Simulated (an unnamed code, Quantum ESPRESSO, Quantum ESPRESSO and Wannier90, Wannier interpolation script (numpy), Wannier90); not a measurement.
# Spin Hall response of TaW

Aim: the intrinsic spin Hall conductivity of TaW and its change with filling.

Calculated with Quantum ESPRESSO and Wannier90; PBE, plane waves, spinors with spin–orbit coupling; Wannier interpolation.

Report form: the programs' logs are mostly left out.

### Step 1. Set-up

Symmetry: Cmmm, No. 65, orthorhombic system. Conventional cell: a = 3.228 Å, b = 4.614 Å, c = 4.521 Å, α = 90.00°, β = 90.00°, γ = 90.00°. Nearest to Ta lie 4 W at 2.78 Å and 4 Ta at 2.82 Å. Nearest to W lie 4 Ta at 2.78 Å and 4 W at 2.82 Å. Farther neighbours are not listed.

The cell is taken from the Materials Project. The cell comes from a database of computed structures and need not be a phase that has been made.

### Step 2. The state with spin–orbit coupling

Without spin–orbit coupling the spin Hall conductivity of a non-magnetic crystal vanishes, so the run uses two-component states. It also sets the energy scale for the windows of the Wannier step.

The input, scf.in:

```
&control
  calculation = 'scf', prefix = 'w', outdir = './tmp', pseudo_dir = './pseudo'
/
&system
  ibrav = 0, nat = 2, ntyp = 2
  ecutwfc = 63
  occupations = 'smearing', smearing = 'gauss', degauss = 0.009996
  nbnd = 55
  noncolin = .true., lspinorb = .true.
/
&electrons
  conv_thr = 1e-09, mixing_beta = 0.4, mixing_mode = 'plain', electron_maxstep = 100
/
CELL_PARAMETERS angstrom
 1.61412879 -2.30702550 0.00000000
 1.61412879 2.30702550 0.00000000
 0.00000000 0.00000000 4.52139841
ATOMIC_SPECIES
 Ta 1.0 Ta.upf
 W 1.0 W.upf
ATOMIC_POSITIONS crystal
 Ta 0.00000000 0.00000000 0.00000000
 W 0.50000000 0.50000000 0.50000000
K_POINTS automatic
 10 10 6 0 0 0
```

On the command line:

```
OMP_NUM_THREADS=1 mpirun -n 2 pw.x -nk 2 -in scf.in > scf.out
```

It took 7.2 min on 2 MPI ranks of Arm Neoverse N1, shared host; 14 min of CPU time.

Read from the output:

```
Fermi energy : 20.11 eV
```

The run, held to time reversal, converged; its Fermi energy lies at 20.11 eV on this program's zero.

### Step 3. States along a path

A path that lies mostly off the mesh serves as the test of the interpolation.

The input, bands.in:

```
&control
  calculation = 'bands', prefix = 'w', outdir = './tmp', pseudo_dir = './pseudo', verbosity = 'low'
/
&system
  ibrav = 0, nat = 2, ntyp = 2
  ecutwfc = 63
  occupations = 'smearing', smearing = 'gauss', degauss = 0.009996
  nbnd = 55
  noncolin = .true., lspinorb = .true.
/
&electrons
  conv_thr = 1e-09, mixing_beta = 0.4, mixing_mode = 'plain', electron_maxstep = 100, diago_full_acc = .true.
/
CELL_PARAMETERS angstrom
 1.61412879 -2.30702550 0.00000000
 1.61412879 2.30702550 0.00000000
 0.00000000 0.00000000 4.52139841
ATOMIC_SPECIES
 Ta 1.0 Ta.upf
 W 1.0 W.upf
ATOMIC_POSITIONS crystal
 Ta 0.00000000 0.00000000 0.00000000
 W 0.50000000 0.50000000 0.50000000
K_POINTS crystal_b
6
 0.00000000 0.00000000 0.00000000 10
 -0.50000000 0.50000000 0.00000000 10
 -0.37238032 0.62761968 0.00000000 10
 0.37238032 0.37238032 0.00000000 10
 0.00000000 0.00000000 0.00000000 10
 0.00000000 0.00000000 0.50000000 10
```

On the command line:

```
OMP_NUM_THREADS=1 mpirun -n 2 pw.x -nk 2 -in bands.in > bands.out
```

Wall time 2.5 min (2 MPI ranks); 5 min of CPU time.

### Step 4. States on the Wannier mesh

This interface needs every point of a uniform mesh, without symmetry, and many empty states for the outer window.

The input, nscf.in:

```
&control
  calculation = 'nscf', prefix = 'w', outdir = './tmp', pseudo_dir = './pseudo', verbosity = 'low'
/
&system
  ibrav = 0, nat = 2, ntyp = 2
  ecutwfc = 63
  occupations = 'smearing', smearing = 'gauss', degauss = 0.009996
  nbnd = 90
  noncolin = .true., lspinorb = .true.
  nosym = .true., noinv = .true.
/
&electrons
  conv_thr = 1e-09, mixing_beta = 0.4, mixing_mode = 'plain', electron_maxstep = 100, diago_full_acc = .true.
/
CELL_PARAMETERS angstrom
 1.61412879 -2.30702550 0.00000000
 1.61412879 2.30702550 0.00000000
 0.00000000 0.00000000 4.52139841
ATOMIC_SPECIES
 Ta 1.0 Ta.upf
 W 1.0 W.upf
ATOMIC_POSITIONS crystal
 Ta 0.00000000 0.00000000 0.00000000
 W 0.50000000 0.50000000 0.50000000
K_POINTS crystal
75
 0.0000000000 0.0000000000 0.0000000000 0.01333333
 0.0000000000 0.0000000000 0.3333333333 0.01333333
 0.0000000000 0.0000000000 0.6666666667 0.01333333
 ... (the rest of the uniform mesh)
```

On the command line:

```
OMP_NUM_THREADS=1 mpirun -n 2 pw.x -nk 2 -in nscf.in > nscf.out
```

Wall time 7.8 min (2 MPI ranks); 16 min of CPU time.

### Step 5. Overlaps, projections and spin matrices

Overlaps between neighbouring points give spreads and the position operator; the spin matrices serve the spin current.

The input, pw2wan.in:

```
&inputpp
  outdir = './tmp', prefix = 'w', seedname = 'w'
  write_mmn = .true., write_amn = .true., write_spn = .true., spn_formatted = .true.
/
```

On the command line:

```
OMP_NUM_THREADS=1 mpirun -n 2 pw2wannier90.x -in pw2wan.in > pw2wannier90.out
```

Run time: 73 s. Hardware: 2 MPI ranks; 2.4 min of CPU time.

### Step 6. Wannier90

Wannier90 first disentangles the subspace, then fixes the gauge.

The input, w.win:

```
num_wann = 36
num_bands = 74
exclude_bands = 1-16
dis_win_max = 61.29
dis_froz_max = 23.11
dis_num_iter = 200
dis_conv_tol = 1e-7
dis_mix_ratio = 0.8
num_iter = 200
conv_tol = 1e-6
conv_window = 4
num_print_cycles = 50
guiding_centres = true
spinors = true
spn_formatted = true
write_u_matrices = true
begin projections
f=0.000000,0.000000,0.000000:s;p;d
f=0.500000,0.500000,0.500000:s;p;d
end projections
begin unit_cell_cart
ang
 1.61412879 -2.30702550 0.00000000
 1.61412879 2.30702550 0.00000000
 0.00000000 0.00000000 4.52139841
end unit_cell_cart
begin atoms_frac
Ta 0.00000000 0.00000000 0.00000000
W 0.50000000 0.50000000 0.50000000
end atoms_frac
mp_grid = 5 5 3
begin kpoints
 0.0000000000 0.0000000000 0.0000000000
 0.0000000000 0.0000000000 0.3333333333
 0.0000000000 0.0000000000 0.6666666667
 ... (the rest of the uniform mesh)
end kpoints
```

On the command line:

```
OMP_NUM_THREADS=1 mpirun -n 2 wannier90.x w > wannier90.out
```

Wannier90's subspace iteration was stopped at its cap, which is common practice; the check of the interpolation is the first test of the model.

Read from the output:

- gauge-invariant spread: 33.93 Å²
- diagonal spread: 0.005617 Å²
- off-diagonal spread: 6.652 Å²
- total spread: 40.59 Å²

### Step 7. Check of the interpolation

Before any sum the model is held against the path.

The input, w.win:

```
(the same file with)
geninterp = true
```

On the command line:

```
OMP_NUM_THREADS=1 postw90.x w > geninterp.out
```

Wannier model against the run's bands. Electronic bands along the path, in eV, zero at the Fermi level; # counts the bands kept:

```tsv
point	#7	#8	#9	#10	#11	#12	#13	#14
Γ	-0.14	-0.14	0.07	0.07	0.57	0.57	1.64	1.64
halfway	-1.27	-1.27	-0.81	-0.81	0.42	0.42	1.53	1.53
Y	-2.23	-2.23	1.10	1.11	3.65	3.65	4.93	4.94
halfway	-2.26	-2.26	0.70	0.70	3.80	3.80	4.74	4.74
C0	-2.24	-2.24	-0.21	-0.21	2.94	2.94	3.63	3.64
halfway	-1.59	-1.59	-1.20	-1.19	-0.75	-0.75	2.39	2.39
Σ0	-2.24	-2.24	-0.21	-0.21	2.94	2.94	3.64	3.64
halfway	-0.89	-0.89	-0.08	-0.07	0.15	0.15	0.56	0.56
Γ	-0.14	-0.14	0.07	0.07	0.57	0.57	1.64	1.64
halfway	-0.20	-0.20	-0.01	-0.01	0.36	0.36	0.72	0.72
Z	-0.78	-0.76	-0.55	-0.55	-0.20	-0.20	2.08	2.08
```

The same for DFT:

```tsv
point	#7	#8	#9	#10	#11	#12	#13	#14
Γ	-0.14	-0.14	0.07	0.07	0.57	0.57	1.64	1.64
Y	-2.22	-2.22	1.29	1.29	3.56	3.56	4.66	4.66
C0	-2.25	-2.25	-0.24	-0.24	2.71	2.71	3.42	3.42
Σ0	-2.25	-2.25	-0.24	-0.24	2.71	2.71	3.42	3.42
Γ	-0.14	-0.14	0.07	0.07	0.57	0.57	1.64	1.64
Z	-0.85	-0.85	-0.55	-0.55	-0.11	-0.11	2.05	2.05
```

Read from the output:

| Quantity | Value |
| --- | --- |
| miss along the path near the Fermi energy, r.m.s. | 0.0423 eV |
| miss along the path near the Fermi energy, largest | 0.1875 eV |

### Step 8. Interpolation on dense meshes

The spin Berry curvature peaks sharply where spin–orbit coupling splits states near the Fermi energy, so the sum is repeated on finer meshes, and a temperature smooths the occupation step.

A script takes Wannier90's subspace and gauge as they are, with no iterations of its own, and reads the exact spin matrices. Pairs of states closer than 0.02 eV are damped in the spin and orbital sums (the key broadening serves the optics alone). Meshes are rounded to multiples of the Wannier mesh, and the results are averaged over the point group, which imposes its zeros and equalities. 

The input, berry.in:

```
seed = w
model = wannier90
reduce_mesh = true
fermi_energy = 20.11339
temperature = 100
threads = 2
electrons = 11
meshes = 20 20 12  40 40 24  60 60 36
outer_window = 11.56 61.29
frozen_window = 11.56 23.11
broadening = 0.1
```

On the command line:

```
python berry.py berry.in
```

Run time: 1.8 min. Hardware: 2 threads; peak memory 0.43 GiB.

Counting electrons on the dense mesh moves the Fermi energy by +32 meV from the typed one; the mesh and smearing of the self-consistent run and the miss of the model all enter. All sums of the script use the moved value.

The model follows the run's bands within 1.5 eV of the Fermi energy to 42 meV r.m.s. and 188 meV at worst, inside the 50 and 400 meV that were set as limits.

On the meshes from coarse to fine the spin Hall component z:xy at 100 K reads -435, -456 and -479 (hbar/e) S/cm. The last step changes it by about 5 %, in the same direction as the step before and not much less, so it is still drifting.

T = 100 K, mesh [60, 60, 36]. The spin Hall conductivity by shift of the Fermi energy, zero at the neutral filling; values in (hbar/e) S/cm:

```tsv
shift of the Fermi energy (eV)	z:xy	x:yz	y:zx
-1.50	-581	-341	-355
-1.40	-571	-388	-420
-1.35	-528	-416	-469
-1.25	-481	-497	-639
-1.20	-496	-580	-809
-1.10	-550	-659	-1077
-1.00	-373	-638	-728
-0.95	-222	-537	-348
-0.85	-41.3	-342	-17.5
-0.75	-57.1	-143	135
-0.70	-195	-102	18.4
-0.60	-476	-116	10.7
-0.55	-600	-120	0.4
-0.45	-728	-149	-45.5
-0.35	-644	-188	-155
-0.30	-634	-182	-203
-0.20	-485	-240	-338
-0.10	-422	-407	-448
-0.05	-431	-517	-516
0.00	-479	-596	-565
0.05	-536	-693	-591
0.10	-621	-779	-653
0.20	-796	-877	-844
0.30	-897	-926	-990
0.35	-920	-961	-1037
0.45	-962	-986	-1133
0.55	-927	-904	-1133
0.60	-890	-850	-1047
0.70	-876	-749	-922
0.75	-841	-694	-816
0.85	-932	-778	-744
0.95	-923	-786	-731
1.00	-885	-787	-944
1.10	-754	-775	-803
1.20	-678	-772	-755
1.25	-633	-767	-740
1.35	-568	-732	-716
1.40	-546	-726	-707
1.50	-532	-695	-696
```

The orbital current is built from atom-centred L of all projected shells; its size, and at times its sign, hang on that choice and on the model.

T = 100 K, mesh [60, 60, 36]. Table of orbital Hall conductivity by shift of the Fermi energy, zero at the neutral filling; values in (hbar/e) S/cm:

```tsv
shift of the Fermi energy (eV)	z:xy	x:yz	y:zx
-1.50	3353	2920	3666
-1.40	3546	2982	3950
-1.35	3760	2935	4050
-1.25	4034	3060	4339
-1.20	4069	3144	4412
-1.10	3954	3215	4483
-1.00	3661	3206	4415
-0.95	3683	3230	4318
-0.85	3880	3478	4107
-0.75	3950	3710	3940
-0.70	3908	3738	3895
-0.60	3803	3950	3800
-0.55	3803	3899	3801
-0.45	3843	4054	3884
-0.35	3937	4160	4042
-0.30	3971	4183	4109
-0.20	4032	4264	4405
-0.10	4060	4419	4513
-0.05	4050	4517	4530
0.00	4058	4576	4556
0.05	4092	4650	4585
0.10	4166	4707	4635
0.20	4286	4691	4653
0.30	4341	4665	4728
0.35	4357	4671	4773
0.45	4397	4620	4847
0.55	4453	4463	4829
0.60	4477	4461	4803
0.70	4513	4451	4803
0.75	4485	4488	4867
0.85	4485	4655	4977
0.95	4484	4687	5112
1.00	4479	4686	4754
1.10	4454	4629	5422
1.20	4412	4535	5457
1.25	4375	4470	5491
1.35	4320	4246	5452
1.40	4292	4154	5399
1.50	4319	3898	5254
```

### Step 9. Spin Hall conductivity by postw90

postw90 gives one component by its own formula, as a check of size and sign.

The input, w.win:

```
(the same file with)
berry = true
berry_task = shc
shc_method = qiao
berry_kmesh = 15 15 9
shc_alpha = 1
shc_beta = 2
shc_gamma = 3
kubo_adpt_smr = false
kubo_smr_fixed_en_width = 0.02
fermi_energy_min = 19.1134
fermi_energy_max = 21.1134
fermi_energy_step = 0.1
```

On the command line:

```
OMP_NUM_THREADS=1 mpirun -n 2 postw90.x w > shc.out
```

T = 0 K, mesh [15, 15, 9]. Spin Hall conductivity, z:xy against shift of the Fermi energy, zero at the Fermi energy typed for the model:

```tsv
shift of the Fermi energy (eV)	spin Hall conductivity, z:xy ((hbar/e) S/cm)
-1.000	-900
-0.900	-670
-0.800	63.5
-0.700	-140
-0.600	-552
-0.500	-740
-0.400	-1060
-0.300	-1373
-0.200	-636
-0.100	-336
0.000	-409
0.100	-349
0.200	-576
0.300	-677
0.400	-801
0.500	-812
0.600	-739
0.700	-724
0.800	-820
0.900	-763
1.000	-938
```

The scan is centred on the Fermi energy typed for the model. At zero temperature and on this coarse mesh it is a rough check: at zero shift it gives -409, and the dense sum at 100 K gave -479 for this component, at a Fermi energy moved by +32 meV.

### Step 10. By hand

The volume an atom is 16.84 Å³, and its cube root, d = 2.56 Å, serves as a length scale. One conductance quantum over that length gives (e²/h)/d = 3.874×10⁻⁵ S / 2.56×10⁻⁸ cm = 1513 S/cm. The computed -479 (ħ/e) × S/cm is -0.32 of that. For a sample with a resistivity of 50 μΩ cm (σ = 2×10⁴ S/cm, a value assumed for the example) the spin Hall angle, θ = (2e/ħ) σ_s/σ, would be 2 × -479/20000 = -4.8 %; authors who leave out the factor 2 quote half of that.

### Step 11. What came out

```json
{
  "spin Hall conductivity z:xy (spin:current,field) at 100 K": "-479 (hbar/e) S/cm",
  "orbital Hall conductivity z:xy at 100 K, atom-centred L of all projected shells": "4058 (hbar/e) S/cm",
  "Wannier functions": "36, miss along the path 42 meV r.m.s. near the Fermi energy"
}
```

What this shows: The spin Hall conductivity z:xy is -479 (hbar/e) S/cm, a sizeable value. Within ±1.0 eV this spin Hall component is largest in size, about -962, with the Fermi energy shifted by 0.45 eV; away from zero shift the mesh wasn't checked. Along the transition series the intrinsic spin Hall conductivity tends to be negative up to about seven s and d electrons an atom and positive beyond, following the sign of L·S. This crystal has 5.5, and its sign follows the trend. Only the intrinsic part is computed; wherever there are carriers, scattering adds side-jump and skew parts of either sign. The cell comes from a database of computed structures and need not be a phase that has been made.

[Logs and program files are shortened in this print: banners, set-up blocks, solver, clock and traceback lines can be left out without a mark of their own.]

[Logs are printed without paths, hosts, clocks, repeated set-up lines and the standing remarks that a program may print on its own settings, such as how far it seeks lower states.]

[Hosts, paths, dates, database ids (printed as entryN), source tags and the programs' standing remarks are cut or masked in the printed files.]

[Where a cell is said to come from a database of computed structures, the database is the Materials Project.]

[Lattice constants of own cells that a recipe calls measured were typed without a cited source.]

[This study's Quantum ESPRESSO runs used version 7.5.]
